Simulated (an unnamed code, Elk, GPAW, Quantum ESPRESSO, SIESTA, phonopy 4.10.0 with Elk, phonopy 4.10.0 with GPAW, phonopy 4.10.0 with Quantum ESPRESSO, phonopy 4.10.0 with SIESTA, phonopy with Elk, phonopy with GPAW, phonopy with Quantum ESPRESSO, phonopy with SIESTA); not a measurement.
# InAs (F-43m): zone-centre modes from displaced atoms

Is this structure of InAs (F-43m) stable at the zone centre, and do the programs agree?

Main program and level: Quantum ESPRESSO 7.5; DFT LDA, scalar-relativistic, plane waves, JTH PAW pseudopotentials (first level).

Most raw output is cut from this account.

The database entry behind the starting cell differs from later determinations by our own check (about 0.4 % short), so it need not match the best structure at ambient conditions.

## Step 1: Starting point

The structure is cubic, space group F-43m (No. 216). Conventional cell: a = 6.036 Å, b = 6.036 Å, c = 6.036 Å, α = 90.00°, β = 90.00°, γ = 90.00°. Nearest to In lie 4 As at 2.61 Å. Nearest to As lie 4 In at 2.61 Å. Farther neighbours are not listed.

## Step 2: A probe with smearing

A cheap run with smearing and empty bands tells whether the crystal has a gap, which sets the smearing width and the k meshes later on.

This step: DFT LDA, scalar-relativistic, plane waves, PAW; PAW set soft_1 (unnamed code).

Contents of input.yaml:

```yaml
crystal:
  lattice:
    - [0.0, 3.018, 3.018]
    - [3.018, 0.0, 3.018]
    - [3.018, 3.018, 0.0]
  atoms:
    - { symbol: In, position: [0.0, 0.0, 0.0] }
    - { symbol: As, position: [0.25, 0.25, 0.25] }
kpoints:
  mp_grid: { grid: [6, 6, 6] }
hamiltonian:
  xc: lda
  pseudopotentials: { kind: paw, paw: { folder: soft_1 }, xc_functional: pbe }
scf:
  occupations: { method: gaussian, width: 0.1 }
output:
  forces: true
  stress: true
  eigenvalues: true
```

Command:

```
> dft run input.yaml --threads 2 --pin off --max-ram 5120MiB --backend cpu --events-out ev --progress --plain --runs-dir out
```

Wall time 0.38 s (2 threads of AMD EPYC 9B45 (Zen 5), shared host); peak memory 0.35 GiB; 0.66 s of CPU time.

Worked out from the results:

```
pressure          : -0.2276 GPa
volume per atom   : 27.49 Å³
gap on the k-mesh : 0 eV
```

No gap opens on this mesh, so smearing is kept; the start stands at -0.23 GPa.

## Step 3: The level's own cell, Quantum ESPRESSO LDA

A level has its own equilibrium cell, which is sought here; levels that aren't relaxed below take the first one's cell. Plane waves with JTH PAW potentials: the basis doesn't move with the atoms and converges with the cutoff.

This step: DFT LDA, scalar-relativistic, plane waves, JTH PAW pseudopotentials (Quantum ESPRESSO 7.5).

Contents of relax.py:

```python
import os
import numpy as np
from ase.io import read, write
from ase.calculators.espresso import Espresso, EspressoProfile
from ase.constraints import FixSymmetry
from ase.optimize import BFGS
from ase.filters import FrechetCellFilter

def calculator(label):
    return Espresso(profile=EspressoProfile(command='mpirun -n 2 pw.x -nk 2', pseudo_dir=os.path.abspath('pseudo')), directory=label,
                    pseudopotentials={'In': 'In.upf', 'As': 'As.upf'}, kpts=(12, 12, 12),
                    input_data=dict(ecutwfc=54.0, ecutrho=270.0, occupations='smearing', smearing='fd', degauss=0.00735, conv_thr=1e-10,
                                    mixing_beta=0.7, electron_maxstep=200, tprnfor=True, tstress=True))

atoms = read('POSCAR')
atoms.set_constraint(FixSymmetry(atoms, symprec=1e-3))
atoms.calc = calculator('relax')
opt = BFGS(FrechetCellFilter(atoms), trajectory='relax.traj')
if not opt.run(fmax=0.002, steps=80):
    raise RuntimeError('relaxation not converged')
print('cell', atoms.cell.cellpar().round(4), 'volume per atom', round(atoms.get_volume() / len(atoms), 4))
```

Contents of POSCAR:

```
In As
 1.0000000000000000
     0.0000000000000000    3.0179999999999998    3.0179999999999998
     3.0179999999999998    0.0000000000000000    3.0179999999999998
     3.0179999999999998    3.0179999999999998    0.0000000000000000
 In  As 
   1   1
Direct
  0.0000000000000000  0.0000000000000000 -0.0000000000000000
  0.2500000000000000  0.2500000000000000  0.2500000000000000
```

Command:

```
> python relax.py
```

Step by step:

```
step  energy less that of the first step (eV)  volume (Å³)
   1                                   0.0000        54.98
   2                                  -0.0001        54.84
   3                                   0.0002        54.36
```

```
conventional cell, symmetrised  before  after  change
                         a (Å)   6.036  6.013  -0.4 %
                         b (Å)   6.036  6.013  -0.4 %
                         c (Å)   6.036  6.013  -0.4 %
              volume (Å³/atom)   27.49  27.18  -1.1 %
```

The relaxed structure:

```xyz
2
Lattice="0.0000 3.0067 3.0067 3.0067 0.0000 3.0067 3.0067 3.0067 0.0000" Properties=species:S:1:pos:R:3 pbc="T T T"
In    0.0000    0.0000    0.0000
As    1.5033    1.5033    1.5033
```

Numbers from this step:

```yaml
volume_per_atom: 27.18 Å³
```

The cutoff is raised for this step, since the stress converges more slowly than the forces and a low one would shrink the cell.

## Step 4: Displaced cells, Quantum ESPRESSO LDA (own cell)

At the zone centre all cells move alike, so single atoms of the unit cell are moved, by 0.01 Å along the few directions that symmetry leaves unlike.

Contents of forces.py:

```python
import os
import numpy as np
from ase.io import read, write
from ase.calculators.espresso import Espresso, EspressoProfile
from glob import glob

def calculator(label):
    return Espresso(profile=EspressoProfile(command='mpirun -n 2 pw.x -nk 2', pseudo_dir=os.path.abspath('pseudo')), directory=label,
                    pseudopotentials={'In': 'In.upf', 'As': 'As.upf'}, kpts=(12, 12, 12),
                    input_data=dict(ecutwfc=40.0, ecutrho=200.0, occupations='smearing', smearing='fd', degauss=0.00735, conv_thr=1e-10,
                                    mixing_beta=0.7, electron_maxstep=200, tprnfor=True, tstress=False))

forces = []
for name in sorted(glob('POSCAR-*')):
    atoms = read(name, format='vasp')
    atoms.calc = calculator(name.replace('POSCAR', 'disp'))
    forces.append(atoms.get_forces())
    print(name, 'energy', round(atoms.get_potential_energy(), 6), 'eV  largest force', round(float(abs(forces[-1]).max()), 5), 'eV/A', flush=True)
np.save('forces.npy', np.array(forces))
```

Contents of POSCAR:

```
In As
 1.0000000000000000
     0.0000000000000000    3.0066633000000005    3.0066632999999996
     3.0066632999999996    0.0000000000000000    3.0066633000000000
     3.0066633000000000    3.0066633000000005    0.0000000000000000
 In  As 
   1   1
Direct
  0.0000000000000000  0.0000000000000000  0.0000000000000000
  0.2500000000000001  0.2499999999999999  0.2500000000000000
```

Contents of displace.py:

```python
import phonopy
from phonopy.interface.calculator import read_crystal_structure, write_supercells_with_displacements

cell, info = read_crystal_structure('POSCAR', interface_mode='vasp')
ph = phonopy.Phonopy(cell, supercell_matrix=[1, 1, 1], primitive_matrix='P')
ph.generate_displacements(distance=0.01)
write_supercells_with_displacements('vasp', ph.supercell, ph.supercells_with_displacements)
ph.save('phonopy_disp.yaml')
print(len(ph.supercells_with_displacements), 'displaced supercells of', len(ph.supercell), 'atoms')
```

Command:

```
> python displace.py
> python forces.py
```

The largest force component is 0.055 eV/Å. The forces are taken at 40 Ry, well under the cutoff of the relaxation, so they carry a larger basis error.

## Step 5: From forces to phonons, Quantum ESPRESSO LDA (own cell)

Forces over shifts give the constants, symmetry fills in the rest, and the drift of the forces is removed so that the acoustic modes vanish at Γ.

Contents of phonons.py:

```python
import numpy as np
import phonopy

ph = phonopy.load('phonopy_disp.yaml', produce_fc=False, is_nac=False)
f = np.load('forces.npy')
ph.forces = f - f.mean(axis=1, keepdims=True)
ph.produce_force_constants()
ph.symmetrize_force_constants()
ph.run_qpoints([[0, 0, 0]])
print('THz', np.round(ph.qpoints.frequencies[0], 3))
ph.set_irreps([0, 0, 0], degeneracy_tolerance=0.05)
ph.show_irreps()
```

Command:

```
> python phonons.py
```

Worked out from the results:

```yaml
highest_optical_zone_centre_mode_no_lo_to_term: 216.6 cm⁻¹
lowest_optical_zone_centre_mode: 216.6 cm⁻¹
```

No LO-TO term; unit eigenvectors of the mass-weighted matrix. The modes at Γ (shares of kinetic energy by element, %):

```
mode  frequency (cm⁻¹)  symmetry  In %  As %
   1               0.0        T2    61    39
   2               0.0        T2    61    39
   3               0.0        T2    61    39
   4             216.6        T2    39    61
   5             216.6        T2    39    61
   6             216.6        T2    39    61
```

Displacements in mode 5 (216.6 cm⁻¹), the largest set to 1:
```
In1  0.00 -0.65  0.00
As2  0.00  1.00  0.00
```

The lowest optical mode at Γ lies at 217 cm⁻¹.

## Step 6: Displaced cells, SIESTA LDA SZP

Strictly confined atomic orbitals (SZP) keep the basis small; forces then carry an error of the basis and a ripple from the real-space grid.

This step: DFT LDA, numerical atomic orbitals (SZP), PseudoDojo norm-conserving pseudopotentials converted to PSML (SIESTA 5.4.2).

Contents of forces.py:

```python
import os
import numpy as np
from ase.io import read, write
from ase.units import Rydberg
from ase.calculators.siesta import Siesta
from ase.calculators.siesta.parameters import Species
from glob import glob

def calculator(label):
    return Siesta(label='siesta', directory=label, command='mpirun -n 2 siesta < PREFIX.fdf > PREFIX.out', xc='PW92', basis_set='SZP',
                  energy_shift=0.005 * Rydberg, mesh_cutoff=800 * Rydberg, spin='non-polarized', pseudo_path=os.path.abspath('pseudo'), symlink_pseudos=True,
                  species=[Species(symbol=e, basis_set='SZP', pseudopotential=e + '.psml') for e in ['In', 'As']],
                  fdf_arguments={'kgrid.MonkhorstPack': ['12 0 0 0.0', '0 12 0 0.0', '0 0 12 0.0'], 'SCF.DM.Tolerance': 1e-6, 'MaxSCFIterations': 200, 'SCF.MustConverge': True,
                                 'ElectronicTemperature': '0.1 eV', 'SCF.Mixer.Weight': 0.2, 'SCF.Mixer.History': 8, 'Diag.ParallelOverK': True,
                                 'Grid.CellSampling': ['0.5 0.5 0.0', '0.5 0.0 0.5', '0.0 0.5 0.5']})

forces = []
for name in sorted(glob('POSCAR-*')):
    atoms = read(name, format='vasp')
    atoms.calc = calculator(name.replace('POSCAR', 'disp'))
    forces.append(atoms.get_forces())
    print(name, 'energy', round(atoms.get_potential_energy(), 6), 'eV  largest force', round(float(abs(forces[-1]).max()), 5), 'eV/A', flush=True)
np.save('forces.npy', np.array(forces))
```

POSCAR is that of step 4.

displace.py is that of step 4.

Command:

```
> python displace.py
> python forces.py
```

Worked out from the results:

| Quantity | Value |
| --- | --- |
| net force left over, by displaced cell | 3.30e-4, 2.10e-4 eV/Å |

The largest force component is 0.065 eV/Å.

## Step 7: Force constants by phonopy, SIESTA LDA SZP

phonons.py is that of step 5.

Command:

```
> python phonons.py
```

Worked out from the results:

- highest optical zone-centre mode (no LO-TO term): 235.1 cm⁻¹
- lowest optical zone-centre mode: 235.1 cm⁻¹

No LO-TO term; unit eigenvectors of the mass-weighted matrix. Modes at Γ, with each element's share of the kinetic energy:

```
mode  frequency (cm⁻¹)  symmetry  In %  As %
   1               0.0        T2    61    39
   2               0.0        T2    61    39
   3               0.0        T2    61    39
   4             235.1        T2    39    61
   5             235.1        T2    39    61
   6             235.1        T2    39    61
```

The highest optical mode goes from 217 cm⁻¹ in the first level to 235 cm⁻¹ in the same cell.

## Step 8: The two compared: Quantum ESPRESSO LDA JTH PAW 40 (own cell) and SIESTA LDA SZP

Both runs label their modes, so like is set beside like.

Numbers from this step:

| Item | Value |
| --- | --- |
| root-mean-square difference | 18.44 cm⁻¹ |
| largest difference | 18.44 cm⁻¹ |

Optical modes, paired by symmetry label. Frequencies side by side, by row:

```
q (reciprocal lattice)  mode  Quantum ESPRESSO LDA JTH PAW 40 (own cell) (cm⁻¹)  SIESTA LDA SZP (cm⁻¹)
                 0 0 0     4                                              216.6                  235.1
                 0 0 0     5                                              216.6                  235.1
                 0 0 0     6                                              216.6                  235.1
```

The largest difference on the solved modes is 18.4 cm⁻¹, 8.5 % of the first level's highest frequency, on a mode that goes from 217 to 235 cm⁻¹. With one functional a miss of this size is no scatter between programs: it points to the atomic-orbital basis or the pseudopotentials of the second run.

## Step 9: Forces on displaced atoms, GPAW LDA szp(dzp)

Atomic orbitals (szp(dzp)) on a grid make a smaller and less complete basis than plane waves.

This step: DFT LDA, scalar-relativistic, numerical atomic orbitals (szp(dzp)), GPAW PAW setups (GPAW 26.7.0).

Contents of forces.py:

```python
import os
import numpy as np
from ase.io import read, write
from gpaw import GPAW, FermiDirac
from glob import glob
from ase.parallel import parprint, world

def calculator(label):
    return GPAW(mode='lcao', basis='szp(dzp)', h=0.14, xc='LDA', kpts={'size': (12, 12, 12), 'gamma': True},
                occupations=FermiDirac(0.1), convergence={'density': 1e-7}, maxiter=200, txt=label + '.txt')

forces = []
for name in sorted(glob('POSCAR-*')):
    atoms = read(name, format='vasp')
    atoms.calc = calculator(name.replace('POSCAR', 'disp'))
    forces.append(atoms.get_forces())
    parprint(name, 'energy', round(atoms.get_potential_energy(), 6), 'eV  largest force', round(float(abs(forces[-1]).max()), 5), 'eV/A', flush=True)
if world.rank == 0:
    np.save('forces.npy', np.array(forces))
```

POSCAR is that of step 6.

displace.py is that of step 6.

Command:

```
> python displace.py
> mpirun -n 2 gpaw python forces.py
```

Worked out from the results:

```yaml
net_force_left_over_by_displaced_cell: 9.50e-4, 0.00281 eV/Å
```

The largest force component is 0.063 eV/Å.

## Step 10: Force constants by phonopy, GPAW LDA szp(dzp)

phonons.py is that of step 7.

Command:

```
> python phonons.py
```

Numbers from this step:

| Property | Result |
| --- | --- |
| highest optical zone-centre mode (no LO-TO term) | 230.2 cm⁻¹ |
| lowest optical zone-centre mode | 230.2 cm⁻¹ |

No LO-TO term; unit eigenvectors of the mass-weighted matrix. The modes at Γ (shares of kinetic energy by element, %):

```
mode  frequency (cm⁻¹)  symmetry  In %  As %
   1               0.0        T2    61    39
   2               0.0        T2    61    39
   3               0.0        T2    61    39
   4             230.2        T2    39    61
   5             230.2        T2    39    61
   6             230.2        T2    39    61
```

The highest optical mode goes from 217 cm⁻¹ in the first level to 230 cm⁻¹ in the same cell.

## Step 11: Side by side: Quantum ESPRESSO LDA JTH PAW 40 (own cell) and GPAW LDA szp(dzp)

Numbers from this step:

* root-mean-square difference: 13.59 cm⁻¹
* largest difference: 13.59 cm⁻¹

Optical modes, paired by symmetry label. Frequencies side by side, by row:

```
q (reciprocal lattice)  mode  Quantum ESPRESSO LDA JTH PAW 40 (own cell) (cm⁻¹)  GPAW LDA szp(dzp) (cm⁻¹)
                 0 0 0     4                                              216.6                     230.2
                 0 0 0     5                                              216.6                     230.2
                 0 0 0     6                                              216.6                     230.2
```

The largest difference on the solved modes is 13.6 cm⁻¹, 6.3 % of the first level's highest frequency, on a mode that goes from 217 to 230 cm⁻¹.

## Step 12: Displaced cells, Elk LDA

An all-electron basis needs no pseudopotential; its forces carry a basis error. Each shift is made both ways, which removes forces left at rest.

This step: DFT LDA, all-electron LAPW, scalar-relativistic valence (Elk 11.2.3 (patched)).

Contents of forces.py:

```python
import os
import numpy as np
from ase.io import read, write
from ase.calculators.elk import ELK, ElkProfile
from glob import glob

def calculator(label):
    return ELK(profile=ElkProfile(command='elk', sppath=os.path.abspath('species') + '/'), directory=label, tasks=[0], xctype=3, ngridk=np.array((12, 12, 12)),
               rgkmax=7.0, gmaxvr=14.0, lmaxo=8, lmaxapw=10, stype=3, swidth=0.00367, epspot=1e-8, epsengy=1e-6, maxscl=200, mixtype=3, nempty=6)

forces = []
for name in sorted(glob('POSCAR-*')):
    atoms = read(name, format='vasp')
    atoms.calc = calculator(name.replace('POSCAR', 'disp'))
    forces.append(atoms.get_forces())
    print(name, 'energy', round(atoms.get_potential_energy(), 6), 'eV  largest force', round(float(abs(forces[-1]).max()), 5), 'eV/A', flush=True)
np.save('forces.npy', np.array(forces))
```

POSCAR is that of step 9.

Changes to displace.py since step 9:

```diff
@@ -5,3 +5,3 @@
 ph = phonopy.Phonopy(cell, supercell_matrix=[1, 1, 1], primitive_matrix='P')
-ph.generate_displacements(distance=0.01)
+ph.generate_displacements(distance=0.03, is_plusminus=True)
 write_supercells_with_displacements('vasp', ph.supercell, ph.supercells_with_displacements)
```

Command:

```
> python displace.py
> OMP_NUM_THREADS=2 python forces.py
```

Worked out from the results:

```yaml
net_force_left_over_by_displaced_cell: 0, 0, 0, 0 eV/Å
```

The largest force component is 0.17 eV/Å.

## Step 13: From forces to phonons, Elk LDA

phonons.py is that of step 10.

Command:

```
> python phonons.py
```

Numbers from this step:

| Quantity | Value |
| --- | --- |
| highest optical zone-centre mode (no LO-TO term) | 218.5 cm⁻¹ |
| lowest optical zone-centre mode | 218.5 cm⁻¹ |

No LO-TO term; unit eigenvectors of the mass-weighted matrix. The modes at Γ (shares of kinetic energy by element, %):

```
mode  frequency (cm⁻¹)  symmetry  In %  As %
   1               0.0        T2    61    39
   2               0.0        T2    61    39
   3               0.0        T2    61    39
   4             218.5        T2    39    61
   5             218.5        T2    39    61
   6             218.5        T2    39    61
```

The highest optical mode goes from 216.6 cm⁻¹ in the first level to 218.5 cm⁻¹ in the same cell.

## Step 14: Side by side: Quantum ESPRESSO LDA JTH PAW 40 (own cell) and Elk LDA

Modes are paired by rank here, not by symmetry.

Worked out from the results:

```yaml
root_mean_square_difference: 1.83 cm⁻¹
largest_difference: 1.83 cm⁻¹
```

Mode numbers are those of the first run; the acoustic modes at Γ are left out. Frequencies side by side, by row:

```
q (reciprocal lattice)  mode  Quantum ESPRESSO LDA JTH PAW 40 (own cell) (cm⁻¹)  Elk LDA (cm⁻¹)
                 0 0 0     4                                              216.6           218.5
                 0 0 0     5                                              216.6           218.5
                 0 0 0     6                                              216.6           218.5
```

The largest difference on the solved modes is 1.83 cm⁻¹, 0.84 % of the first level's highest frequency.

## Step 15: The ladder

Results are set side by side.

Optical modes at the zone centre, no LO-TO term. Levels:

```
                                     level  volume (Å³/atom)  highest (cm⁻¹)  median (cm⁻¹)  lowest optical (cm⁻¹)  imaginary modes
Quantum ESPRESSO LDA JTH PAW 40 (own cell)             27.18           216.6          216.6                  216.6                0
                            SIESTA LDA SZP             27.18           235.1          235.1                  235.1                0
                         GPAW LDA szp(dzp)             27.18           230.2          230.2                  230.2                0
                                   Elk LDA             27.18           218.5          218.5                  218.5                0
```

The highest mode spans 216.6 to 235.1 cm⁻¹ over the rows.

## Step 16: Summary of results

```yaml
space_group_after_relaxation: F-43m
highest_and_lowest_optical_mode_quantum_espresso_lda_jth_paw_40_own_cell: 217 and 217 cm⁻¹
highest_and_lowest_optical_mode_siesta_lda_szp: 235 and 235 cm⁻¹
highest_and_lowest_optical_mode_gpaw_lda_szp_dzp: 230 and 230 cm⁻¹
highest_and_lowest_optical_mode_elk_lda: 218 and 218 cm⁻¹
highest_optical_zone_centre_mode_no_lo_to_term_first_level: 216.6 cm⁻¹
```

In words: With Quantum ESPRESSO LDA the optical modes of InAs at the zone centre lie at 217 cm⁻¹, so it is stable at Γ. In the first level's cell, Elk LDA misses Quantum ESPRESSO LDA JTH PAW 40 by 0.84 %, and SIESTA LDA SZP, the farthest, misses it by 8.5 % of its highest frequency (root mean square). Of the further levels SIESTA LDA SZP and GPAW LDA szp(dzp) stand closest, 2.2 % apart by the same measure, nearer to each other than either is to the first. Elk is the one all-electron program here; Quantum ESPRESSO LDA JTH PAW 40 (own cell) comes nearest to it, within 0.84 %. Where modes are paired by rank, a crossing of modes can hide larger changes than these shares show. No row of the table has an imaginary mode at the zone centre; other wavevectors were not solved. These are harmonic frequencies at zero temperature: anharmonic shifts and linewidths and thermal expansion are left out. The functional closes or nearly closes the gap here, so the crystal was run with smearing as for a metal, whatever it is in nature. The unnamed code's run uses PAW files made for PBE under another functional. The electrons are smeared by 0.1 eV in the forces, which acts like an electron temperature; in a metal or semimetal, modes can move by several per cent with it and with the k mesh.

[Host names and launcher messages were left out of these logs when they were recorded.]

[Logs are printed without paths, hosts, clocks, repeated set-up lines and the standing remarks that a program may print on its own settings, such as how far it seeks lower states.]

[Hosts, paths, dates, database ids (printed as entryN), source tags and the programs' standing remarks are cut or masked in the printed files.]
